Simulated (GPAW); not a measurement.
# Core-hole calculation of the S K edge in NaTiS2 (R3m), part 2 of 3

Aim: the near-edge shape at the S K edge of NaTiS2 (R3m), and what the core hole does to it.

GPAW 26.7.0; X-ray absorption from dipole matrix elements to empty bands, plane-wave PAW LDA.

So far. Step 4 (Spectrum without a core hole, S atom 3): Main maxima below 24 eV (height): 0.8 eV (0.91), 2.4 eV (1.57), 4.2 eV (0.83), 9.5 eV (1.72), 13.6 eV (1.02) and 16.8 eV (0.98). 

### Step 5. Reference energy of the supercell

Level of this step: plane-wave PAW DFT, LDA, self-consistent field (GPAW).

The photon energy needs a difference of total energies, so the cell and mesh of the coming hole run are first run without a hole.

scf.py reads:

```python
import numpy as np
from ase import Atoms
from ase.parallel import parprint, paropen
from gpaw import GPAW, PW, FermiDirac, Mixer, MixerDif, setup_paths
from gpaw.test import gen
setup_paths.insert(0, '.')
gen('S', name='nch1s', xcname='LDA', corehole=(1, 0, 0), write_xml=True)
from gpaw.mpi import world
world.barrier()

atoms = Atoms('Ti3S6Na3',
    cell=[[0, 6.08451377, 0],
     [5.26934349, 3.04225688, 0],
     [-1.75644783, -1.01408563, -6.79023947]],
    scaled_positions=[[0, 0.99775388, 0.99326164],
     [0.33333333, 0.33108721, 0.99326164],
     [0.66666667, 0.66442055, 0.99326164],
     [0, 0.40145353, 0.20436059],
     [0.33333333, 0.73478686, 0.20436059],
     [0.66666667, 0.0681202, 0.20436059],
     [0, 0.59437098, 0.78311294],
     [0.33333333, 0.92770431, 0.78311294],
     [0.66666667, 0.26103765, 0.78311294],
     [0, 0.1664236, 0.4992708],
     [0.33333333, 0.49975693, 0.4992708],
     [0.66666667, 0.83309027, 0.4992708]],
    pbc=True)
atoms.calc = calc = GPAW(legacy_gpaw=True, mode=PW(500, force_complex_dtype=True), xc='LDA', setups={3: 'nch1s'},
    kpts={'size': (3, 3, 3), 'gamma': True}, occupations=FermiDirac(0.1),
    charge=0, mixer=Mixer(0.1, 5, 50), maxiter=150,
    convergence={'density': 0.0001, 'eigenstates': 1e-6}, txt='scf.txt')
energy = atoms.get_potential_energy() + calc.get_reference_energy()
ef = calc.get_fermi_level()
out = dict(energy=energy, fermi=ef, forces=atoms.get_forces().tolist())
parprint(f'all-electron energy {energy:.4f} eV, Fermi level {ef:.4f} eV')
ev = np.array([[calc.get_eigenvalues(k, s) for k in range(len(calc.get_ibz_k_points()))] for s in range(calc.get_number_of_spins())])
out['homo'], out['lumo'], out['counts'] = ev[ev < ef].max(), ev[ev > ef].min(), sorted(set((ev < ef).sum((0, 2)).tolist()))
out['filled'] = (ev[:, 0] < ef).sum(1).tolist()
import json
with paropen('out.json', 'w') as f:
    json.dump(out, f)
```

Command:

```
$ OMP_NUM_THREADS=1 mpirun -n 4 gpaw python scf.py
```

Numbers of over 12 decimals in the logs are rounded to 6 here.

Log:

```text
Input parameters:
  convergence: {density: 0.0001,
                eigenstates: 1e-06}
  kpts: {gamma: True,
         size: (3, 3, 3)}
  maxiter: 150
  mixer: {backend: pulay,
          beta: 0.1,
          method: separate,
          nmaxold: 5,
          weight: 50}
  mode: {ecut: 500.0,
         force_complex_dtype: True,
         name: pw}
  occupations: {fixmagmom: False,
                name: fermi-dirac,
[...]
3s(2) :    -0.634959     1.191395
*s    :     0.365041
3p(4) :    -0.261139     0.997058
*p    :     0.738861
*d    :     0.000000
--------------------------------

Diagonalizing with gridspacing h=0.050

state   all-electron     PAW
-------------------------------
3s:      -0.634959    -0.635587
3p:      -0.261139    -0.261554
*d:                    0.043150
*f:                    0.074695
-------------------------------
all-electron energy -147737.4136 eV, Fermi level 6.0195 eV
[key lines of the parts left out:]
Converged after 16 iterations.
Dipole moment: (-1.220818, -0.704840, -4.857574) |e|*Ang
Free energy:    -72.028810
Fermi level: 6.01951
```

It took 50 s on 4 MPI ranks of AMD EPYC 7R13 (Zen 3), shared host; peak memory 0.31 GiB.

Reference energy: -147737.414 eV with the cores included.

### Step 6. Spectrum with XCH, S atom 2

The holes are 6.1 Å apart. In GPAW the data set carries the hole's charge, so charge=0 means a charged cell and charge=-1 a neutral one. The excited electron is kept in the cell, where it fills the lowest empty states and screens the hole. After the field has converged, empty bands are computed with the density fixed and the dipole matrix elements are summed.

xas.py reads:

```python
import numpy as np
from ase import Atoms
from ase.parallel import parprint, paropen
from gpaw import GPAW, PW, FermiDirac, Mixer, MixerDif, setup_paths
from gpaw.test import gen
setup_paths.insert(0, '.')
gen('S', name='fch1s', xcname='LDA', corehole=(1, 0, 1), write_xml=True)
from gpaw.mpi import world
world.barrier()

atoms = Atoms('Ti3S6Na3',
    cell=[[0, 6.08451377, 0],
     [5.26934349, 3.04225688, 0],
     [-1.75644783, -1.01408563, -6.79023947]],
    scaled_positions=[[0, 0.99775388, 0.99326164],
     [0.33333333, 0.33108721, 0.99326164],
     [0.66666667, 0.66442055, 0.99326164],
     [0, 0.40145353, 0.20436059],
     [0.33333333, 0.73478686, 0.20436059],
     [0.66666667, 0.0681202, 0.20436059],
     [0, 0.59437098, 0.78311294],
     [0.33333333, 0.92770431, 0.78311294],
     [0.66666667, 0.26103765, 0.78311294],
     [0, 0.1664236, 0.4992708],
     [0.33333333, 0.49975693, 0.4992708],
     [0.66666667, 0.83309027, 0.4992708]],
    pbc=True)
atoms.calc = calc = GPAW(legacy_gpaw=True, mode=PW(500, force_complex_dtype=True), xc='LDA', setups={3: 'fch1s'},
    kpts={'size': (3, 3, 3), 'gamma': True}, occupations=FermiDirac(0.1),
    charge=-1, mixer=Mixer(0.1, 5, 50), maxiter=150,
    convergence={'density': 0.0001, 'eigenstates': 1e-6}, txt='scf.txt')
energy = atoms.get_potential_energy() + calc.get_reference_energy()
ef = calc.get_fermi_level()
out = dict(energy=energy, fermi=ef, forces=atoms.get_forces().tolist())
parprint(f'all-electron energy {energy:.4f} eV, Fermi level {ef:.4f} eV')
ev = np.array([[calc.get_eigenvalues(k, s) for k in range(len(calc.get_ibz_k_points()))] for s in range(calc.get_number_of_spins())])
out['homo'], out['lumo'], out['counts'] = ev[ev < ef].max(), ev[ev > ef].min(), sorted(set((ev < ef).sum((0, 2)).tolist()))
out['filled'] = (ev[:, 0] < ef).sum(1).tolist()

from ase.units import Ha
from gpaw.xas import dipole_matrix_elements
nb = int(calc.get_number_of_electrons() / 2) + 147
top, nb = nb, nb + 8 + nb // 12
nscf = calc.fixed_density(kpts={'size': (4, 4, 3), 'gamma': True}, nbands=nb,
    convergence={'bands': top, 'eigenstates': 5e-3}, maxiter=60, txt='nscf.txt')
cell = atoms.cell.array
ops = [cell.T @ U.T @ np.linalg.inv(cell.T) for U in nscf.wfs.kd.symmetry.op_scc]
E = np.arange(-6, 34, 0.1)
fwhm = np.interp(E, [4, 25], [0.9, 3.5])
Y, X, zero, highest = 0, 0, 1e9, 1e9
for spin in range(nscf.get_number_of_spins()):
    wfs = nscf.wfs
    mine = wfs.bd.get_slice()  # this rank's bands
    A = dipole_matrix_elements(wfs.setups[3])
    eps = np.zeros((wfs.kd.nibzkpts, nb))
    d = np.zeros((3, A.shape[1], wfs.kd.nibzkpts, nb), complex)
    for kpt in wfs.kpt_u:
        if kpt.s == spin and 3 in kpt.P_ani:
            eps[kpt.k, mine] = kpt.eps_n * Ha
            d[:, :, kpt.k, mine] = (kpt.weight * wfs.nspins / 2) ** 0.5 * np.inner(A, kpt.P_ani[3])
    world.sum(eps)
    world.sum(d)
    T = np.einsum('amkn,bmkn->abkn', d, d.conj()).real
    T = sum(np.einsum('ai,ijkn,bj->abkn', R, T, R) for R in ops) / len(ops)
    empty = eps > ef
    zero, highest = min(zero, eps[empty].min()), min(highest, eps[:, top - 1].min())
    lines = [(eps, T, empty)] if spin == 0 else lines + [(eps, T, empty)]
for eps, T, empty in lines:
    f = np.einsum('aakn->akn', T).reshape(3, -1)
    x = eps.ravel() - zero
    w = np.interp(x, E, fwhm) / 2.35482
    g = np.exp(-0.5 * ((E[:, None] - x) / w) ** 2) / (w * (2 * np.pi) ** 0.5)
    Y = Y + (f * empty.ravel()) @ g.T
    X = X + (f * ~empty.ravel()) @ g.T
out.update(E=E.round(2).tolist(), xas=Y.tolist(), xes=X.tolist(), zero=zero, valid=highest - zero, nk=len(eps), nb=nb)
for i in range(0, len(E), 10):
    parprint(f'{E[i]:7.2f}', *(f'{v:10.3e}' for v in Y[:, i]))
import json
with paropen('out.json', 'w') as f:
    json.dump(out, f)
```

Command:

```
$ OMP_NUM_THREADS=1 mpirun -n 4 gpaw python xas.py
```

Log:

```text
Input parameters:
  charge: -1
  convergence: {density: 0.0001,
                eigenstates: 1e-06}
  kpts: {gamma: True,
         size: (3, 3, 3)}
  maxiter: 150
  mixer: {backend: pulay,
          beta: 0.1,
          method: separate,
          nmaxold: 5,
          weight: 50}
  mode: {ecut: 500.0,
         force_complex_dtype: True,
         name: pw}
  occupations: {fixmagmom: False,
                name: fermi-dirac,
                width: 0.1}
  setups: {3: fch1s}

Initialize ...

[... PAW data sets ...]

Reference energy: -145180.446605  # eV

Spin-paired calculation

[... convergence settings ...]
Symmetries present (total): 1
  [... symmetry matrices ...]

27 k-points: 3 x 3 x 3 Monkhorst-Pack grid
14 k-points in the irreducible part of the Brillouin zone
       k-points in crystal coordinates                weights
   0:     0.00000000    0.00000000    0.00000000          1/27
   1:     0.00000000    0.00000000    0.33333333          2/27
   2:     0.00000000    0.33333333   -0.33333333          2/27
   3:     0.00000000    0.33333333    0.00000000          2/27
   4:     0.00000000    0.33333333    0.33333333          2/27
   5:     0.33333333   -0.33333333   -0.33333333          2/27
   6:     0.33333333   -0.33333333    0.00000000          2/27
   7:     0.33333333   -0.33333333    0.33333333          2/27
   8:     0.33333333    0.00000000   -0.33333333          2/27
   9:     0.33333333    0.00000000    0.00000000          2/27
          ...
  13:     0.33333333    0.33333333    0.33333333          2/27

Wave functions: Plane wave expansion
  Cutoff energy: 500.000 eV
  Number of coefficients (min, max): 5503, 5542
  Pulay-stress correction: 0.000000 eV/Ang^3 (de/decut=0.000000)
  Using FFTW library
  Wavefunction extrapolation:
    Improved wavefunction reuse through dual PAW basis

Occupation numbers: Fermi-Dirac:
  width: 0.1000  # eV

Eigensolver
   Davidson(niter=2)

Densities:
  Coarse grid: 32*32*40 grid
  Fine grid: 64*64*80 grid
  Total Charge: 0.000000

Density mixing:
  Method: separate
  Backend: pulay
  Linear mixing parameter: 0.1
  old densities: 5
  Width of damping distribution: 1.1
  Damping of long wavelength oscillations: 50

[... Hamiltonian set-up ...]
Number of atoms: 12
Number of atomic orbitals: 84
Number of bands in calculation: 61
Number of valence electrons: 94
Bands to converge: occupied

... initialized

Initializing position-dependent things.

Density initialized from atomic densities
Creating initial wave functions:
  61 bands from LCAO basis set

         S        S
                   Na
            S
             Na
         S        S
       Na     Ti
            S
        Ti       Ti

Atomic positions and initial magnetic moments

Positions:
   0 Ti     3.512896    2.028171   -6.744484    ( 0.0000,  0.0000,  0.0000)
   1 Ti    -0.000000    2.028171   -6.744484    ( 0.0000,  0.0000,  0.0000)
   2 Ti     1.756448    5.070428   -6.744484    ( 0.0000,  0.0000,  0.0000)
   3 S      1.756448    1.014086   -1.387657    ( 0.0000,  0.0000,  0.0000)
   4 S      3.512896    4.056342   -1.387657    ( 0.0000,  0.0000,  0.0000)
   5 S      0.000000    4.056343   -1.387657    ( 0.0000,  0.0000,  0.0000)
   6 S      1.756448    1.014086   -5.317524    ( 0.0000,  0.0000,  0.0000)
   7 S      3.512896    4.056342   -5.317524    ( 0.0000,  0.0000,  0.0000)
   8 S      0.000000    4.056343   -5.317524    ( 0.0000,  0.0000,  0.0000)
   9 Na    -0.000000   -0.000000   -3.390168    ( 0.0000,  0.0000,  0.0000)
  10 Na     1.756448    3.042257   -3.390168    ( 0.0000,  0.0000,  0.0000)
  11 Na     3.512896    6.084514   -3.390168    ( 0.0000,  0.0000,  0.0000)

Unit cell:
           periodic     x           y           z      points  spacing
  1. axis:    yes    0.000000    6.084514    0.000000    32     0.1647
  2. axis:    yes    5.269343    3.042257    0.000000    32     0.1594
  3. axis:    yes   -1.756448   -1.014086   -6.790239    40     0.1698

  Lengths:   6.084514   6.084514   7.086666
  Angles:  106.630318  98.227137  60.000000

Effective grid spacing dv^(1/3) = 0.1745

iter:   1   -86.200377
iter:   2   -85.239883   -0.71  -1.28
iter:   3   -83.440723   -0.94  -1.33
iter:   4   -83.468336   -2.38  -1.55
iter:   5   -83.330276   -1.98  -1.55
iter:   6   -83.341146   -2.26  -1.76
iter:   7   -83.307744c  -2.89  -1.89
iter:   8   -83.305052c  -3.33  -2.33
iter:   9   -83.301587c  -3.70  -2.55
iter:  10   -83.301009c  -4.24  -2.76
iter:  11   -83.300817c  -4.65  -2.95
iter:  12   -83.300845c  -5.29  -3.15
iter:  13   -83.300893c  -5.11  -3.26
iter:  14   -83.300868c  -6.02c -3.48
iter:  15   -83.300855c  -6.46c -3.54
iter:  16   -83.300819c  -5.77  -3.59
iter:  17   -83.300822c  -6.56c -3.91
iter:  18   -83.300821c  -6.98c -4.04c

Converged after 18 iterations.

Dipole moment: (-1.245009, -0.718806, -4.436832) |e|*Ang

Energy contributions relative to reference atoms: (reference = -145180.446605)

Kinetic:        +76.847217
Potential:      -80.438046
External:        +0.000000
XC:             -79.144538
Entropy (-ST):   -0.263377
Local:           -0.433766
SIC:             +0.000000
--------------------------
Free energy:    -83.432510
Extrapolated:   -83.300821

Showing only first 2 kpts
 Kpt  Band  Eigenvalues  Occupancy
  0    45      6.20261    1.65432
  0    46      6.32113    1.18793
  0    47      6.32138    1.18676
  0    48      6.87935    0.01095

  1    45      6.32075    1.18978
  1    46      6.32110    1.18809
  1    47      6.70774    0.05945
[...]
Fermi level: 6.35917

No gap
No difference between direct/indirect transitions

Forces in eV/Ang:
  0 Ti   -0.63094   -0.36427    0.54378
  1 Ti   -0.01841    0.76203    0.54546
  2 Ti    0.65083   -0.39699    0.54555
  3 S     0.00184    0.00105   -0.38686
  4 S     0.00008   -0.00300    0.02296
  5 S    -0.00261    0.00151    0.02297
  6 S     0.05248    0.03022   -0.18282
  7 S    -0.05192    0.02893   -0.36879
  8 S    -0.00084   -0.05930   -0.36878
  9 Na   -0.11711   -0.06762   -0.12560
 10 Na   -0.00003    0.13502   -0.13242
 11 Na    0.11691   -0.06754   -0.13242
Scalar-relativistic atomic LDA calculation for S (Sulfur, Z=16)
Core hole in 1s state (1s occupation: 1.0)
450 radial gridpoints.
|------------------------------------------------|
|------------------------------------------------|
[... the atom generator's iteration count ...]

Energy contributions:
-------------------------
Kinetic:     +307.027779
XC:           -20.036781
Potential:   -593.463960
-------------------------
Total:       -306.472962

state      eigenvalue         ekin         rmax
-----------------------------------------------
1s^1.0 :   -94.587655   125.271961        0.063
2s^2.0 :    -9.346963    20.537295        0.374
2p^6.0 :    -7.528664    20.376522        0.303
3s^2.0 :    -1.141348     3.532854        1.290
3p^4.0 :    -0.722112     2.839097        1.384
-----------------------------------------------
(units: Bohr and Hartree)

Generating PAW setup
Kinetic energy of the core from tauc = 289.375410
Cutoffs:
rc(s)=1.840
rc(p)=1.850
rc(d)=1.700
rc(vbar)=1.720
rc(comp)=1.430
rc(nct)=1.850

Kinetic energy of the core states: 288.605682
Charge: 1.0
Core electrons: 9.0
Valence electrons: 6.0
Pseudo-core charge: 0.024693
Shape function alpha=4.890
Pseudo-electron charge 6.344591
state    eigenvalue         norm
--------------------------------
3s(2) :    -1.141348     1.235204
*s    :    -0.141348
3p(4) :    -0.722112     0.962372
*p    :     0.277888
*d    :     0.000000
--------------------------------

Diagonalizing with gridspacing h=0.050

state   all-electron     PAW
-------------------------------
3s:      -1.141348    -1.142157
3p:      -0.722112    -0.722797
*d:                   -0.153507
*f:                   -0.016109
-------------------------------
all-electron energy -145263.7474 eV, Fermi level 6.3592 eV
[...]
31.00  2.411e-06  2.408e-06  2.363e-06
  32.00  2.792e-06  2.792e-06  2.425e-06
  33.00  3.221e-06  3.225e-06  2.554e-06
```

Elapsed: 3.4 min, on 4 MPI ranks; peak memory 0.56 GiB.

The S K spectrum, S atom 2, excited-electron core hole (neutral cell) (energy from the lowest empty level; intensity scaled to a mean of 1 over the first 20 eV; polarised curves are means over the symmetry-equivalent atoms):

```tsv
E (eV)	isotropic	ε ⊥ c	ε ∥ c
-2.0	0.00	0.00	0.00
-1.4	0.00	0.00	0.00
-0.8	0.02	0.02	0.01
-0.2	0.26	0.31	0.17
0.4	0.71	0.80	0.54
1.0	0.72	0.81	0.54
1.6	1.02	1.23	0.58
2.2	1.32	1.41	1.13
2.8	0.72	0.51	1.13
3.4	0.91	0.55	1.62
4.0	0.89	0.57	1.54
4.6	0.45	0.43	0.50
5.2	0.66	0.69	0.60
5.8	0.98	0.94	1.05
6.4	1.39	1.39	1.39
7.0	1.64	1.70	1.51
7.6	1.70	1.74	1.60
8.2	1.80	1.84	1.72
8.8	1.71	1.79	1.55
9.4	1.36	1.48	1.11
10.0	1.08	1.18	0.86
10.6	0.92	0.96	0.85
11.2	0.82	0.79	0.88
11.8	0.75	0.69	0.89
12.4	0.76	0.68	0.91
13.0	0.82	0.72	1.00
13.6	0.89	0.79	1.10
14.2	0.94	0.85	1.11
14.8	0.93	0.89	1.03
15.4	0.90	0.89	0.92
16.0	0.87	0.89	0.83
16.6	0.87	0.91	0.79
17.2	0.88	0.93	0.80
17.8	0.91	0.93	0.85
18.4	0.92	0.93	0.91
19.0	0.93	0.93	0.94
19.6	0.92	0.91	0.93
20.2	0.89	0.89	0.88
20.8	0.84	0.86	0.80
21.4	0.80	0.84	0.72
22.0	0.77	0.82	0.66
22.6	0.74	0.80	0.63
23.2	0.73	0.78	0.62
23.8	0.72	0.76	0.63
24.4	0.72	0.74	0.67
25.0	0.73	0.73	0.71
25.6	0.74	0.73	0.77
26.2	0.76	0.74	0.82
26.8	0.78	0.74	0.86
27.4	0.80	0.76	0.89
28.0	0.81	0.77	0.91
28.6	0.83	0.78	0.91
29.2	0.84	0.80	0.92
29.8	0.86	0.83	0.91
30.4	0.88	0.87	0.91
31.0	0.92	0.93	0.91
31.6	0.98	1.01	0.92
```

Main maxima below 24 eV (height): 0.7 eV (0.76), 2.1 eV (1.35), 3.7 eV (1.03), 8.4 eV (1.81), 14.5 eV (0.94) and 19.0 eV (0.93). 

The total-energy difference is 2473.67 eV. One term is added: -16.82 eV, since the hole is spin-paired here and a spin-polarised one costs that much less in the free atom (computed apart). The photon energy is then 2456.85 eV. The functional leaves an error in such absolute values: in the free atom LDA prices this hole 9.1 eV below PBE (computed apart), and PBE is itself good to a few eV.

### Step 7. Spectrum with XCH, S atom 3

The holes are 6.1 Å apart. The excited electron is kept in the cell, where it fills the lowest empty states and screens the hole. After the field has converged, empty bands are computed with the density fixed and the dipole matrix elements are summed.

xas.py: that of step 6 with these lines changed.

```diff
@@ -27,3 +27,3 @@
     pbc=True)
-atoms.calc = calc = GPAW(legacy_gpaw=True, mode=PW(500, force_complex_dtype=True), xc='LDA', setups={3: 'fch1s'},
+atoms.calc = calc = GPAW(legacy_gpaw=True, mode=PW(500, force_complex_dtype=True), xc='LDA', setups={6: 'fch1s'},
     kpts={'size': (3, 3, 3), 'gamma': True}, occupations=FermiDirac(0.1),
@@ -53,3 +53,3 @@
     mine = wfs.bd.get_slice()  # this rank's bands
-    A = dipole_matrix_elements(wfs.setups[3])
+    A = dipole_matrix_elements(wfs.setups[6])
     eps = np.zeros((wfs.kd.nibzkpts, nb))
@@ -57,5 +57,5 @@
     for kpt in wfs.kpt_u:
-        if kpt.s == spin and 3 in kpt.P_ani:
+        if kpt.s == spin and 6 in kpt.P_ani:
             eps[kpt.k, mine] = kpt.eps_n * Ha
-            d[:, :, kpt.k, mine] = (kpt.weight * wfs.nspins / 2) ** 0.5 * np.inner(A, kpt.P_ani[3])
+            d[:, :, kpt.k, mine] = (kpt.weight * wfs.nspins / 2) ** 0.5 * np.inner(A, kpt.P_ani[6])
     world.sum(eps)
```

Log:

```text
Input parameters:
  charge: -1
  convergence: {density: 0.0001,
                eigenstates: 1e-06}
  kpts: {gamma: True,
         size: (3, 3, 3)}
  maxiter: 150
  mixer: {backend: pulay,
          beta: 0.1,
          method: separate,
          nmaxold: 5,
          weight: 50}
  mode: {ecut: 500.0,
         force_complex_dtype: True,
         name: pw}
  occupations: {fixmagmom: False,
[...]
*p    :     0.277888
*d    :     0.000000
--------------------------------

Diagonalizing with gridspacing h=0.050

state   all-electron     PAW
-------------------------------
3s:      -1.141348    -1.142157
3p:      -0.722112    -0.722797
*d:                   -0.153507
*f:                   -0.016109
-------------------------------
all-electron energy -145263.7204 eV, Fermi level 6.3598 eV
[...]
32.00  2.521e-06  2.525e-06  2.587e-06
  33.00  3.171e-06  3.180e-06  2.753e-06
[key lines of the parts left out:]
Converged after 18 iterations.
Dipole moment: (-1.182303, -0.682608, -5.193352) |e|*Ang
Free energy:    -83.404997
Fermi level: 6.35982
```

Wall time 3.4 min (4 MPI ranks); peak memory 0.55 GiB.

The S K spectrum, S atom 3, excited-electron core hole (neutral cell) (energy from the lowest empty level; intensity scaled to a mean of 1 over the first 20 eV; polarised curves are means over the symmetry-equivalent atoms):

```tsv
E (eV)	isotropic	ε ⊥ c	ε ∥ c
-2.0	0.00	0.00	0.00
-1.0	0.00	0.00	0.00
0.0	0.43	0.49	0.31
1.0	0.73	0.83	0.55
2.0	1.28	1.51	0.82
3.0	0.61	0.35	1.13
4.0	0.85	0.51	1.53
5.0	0.66	0.65	0.67
6.0	1.18	1.17	1.18
7.0	1.55	1.60	1.45
8.0	1.72	1.84	1.48
9.0	1.55	1.65	1.35
10.0	1.08	1.14	0.94
11.0	0.89	0.86	0.96
12.0	0.88	0.80	1.03
13.0	0.92	0.83	1.09
14.0	0.93	0.85	1.11
15.0	0.97	0.93	1.04
16.0	0.92	0.94	0.88
17.0	0.85	0.91	0.75
18.0	0.84	0.90	0.70
19.0	0.86	0.91	0.75
20.0	0.88	0.91	0.83
21.0	0.85	0.84	0.85
22.0	0.78	0.75	0.85
23.0	0.75	0.70	0.83
24.0	0.75	0.72	0.79
25.0	0.77	0.77	0.76
26.0	0.78	0.80	0.74
27.0	0.78	0.80	0.74
28.0	0.77	0.78	0.77
29.0	0.77	0.75	0.81
30.0	0.79	0.75	0.87
31.0	0.85	0.81	0.93
32.0	0.98	0.97	1.00
```

Main maxima below 24 eV (height): 2.0 eV (1.28), 3.7 eV (0.94), 8.3 eV (1.76), 15.0 eV (0.97) and 19.9 eV (0.88). 

The total-energy difference is 2473.69 eV. With the free-atom term of -16.82 eV for this edge, the photon energy is 2456.87 eV.

(Part 2 of 3 ends here.)

[Banner, clock and machine lines of the logs are left out without a mark of their own.]

[Logs are printed without paths, hosts, clocks, repeated set-up lines and the standing remarks that a program may print on its own settings, such as how far it seeks lower states.]

[Hosts, paths, dates, database ids (printed as entryN), source tags and the programs' standing remarks are cut or masked in the printed files.]

[Lists of maxima count a maximum above −3 eV only where it reaches 4 % of the highest in the window and stands out from its surroundings by 2 % of it (1.5 % where it reaches 55 %); shoulders and weaker maxima are passed over, and of the rest the first, up to two pre-edge ones and the few strongest are named.]
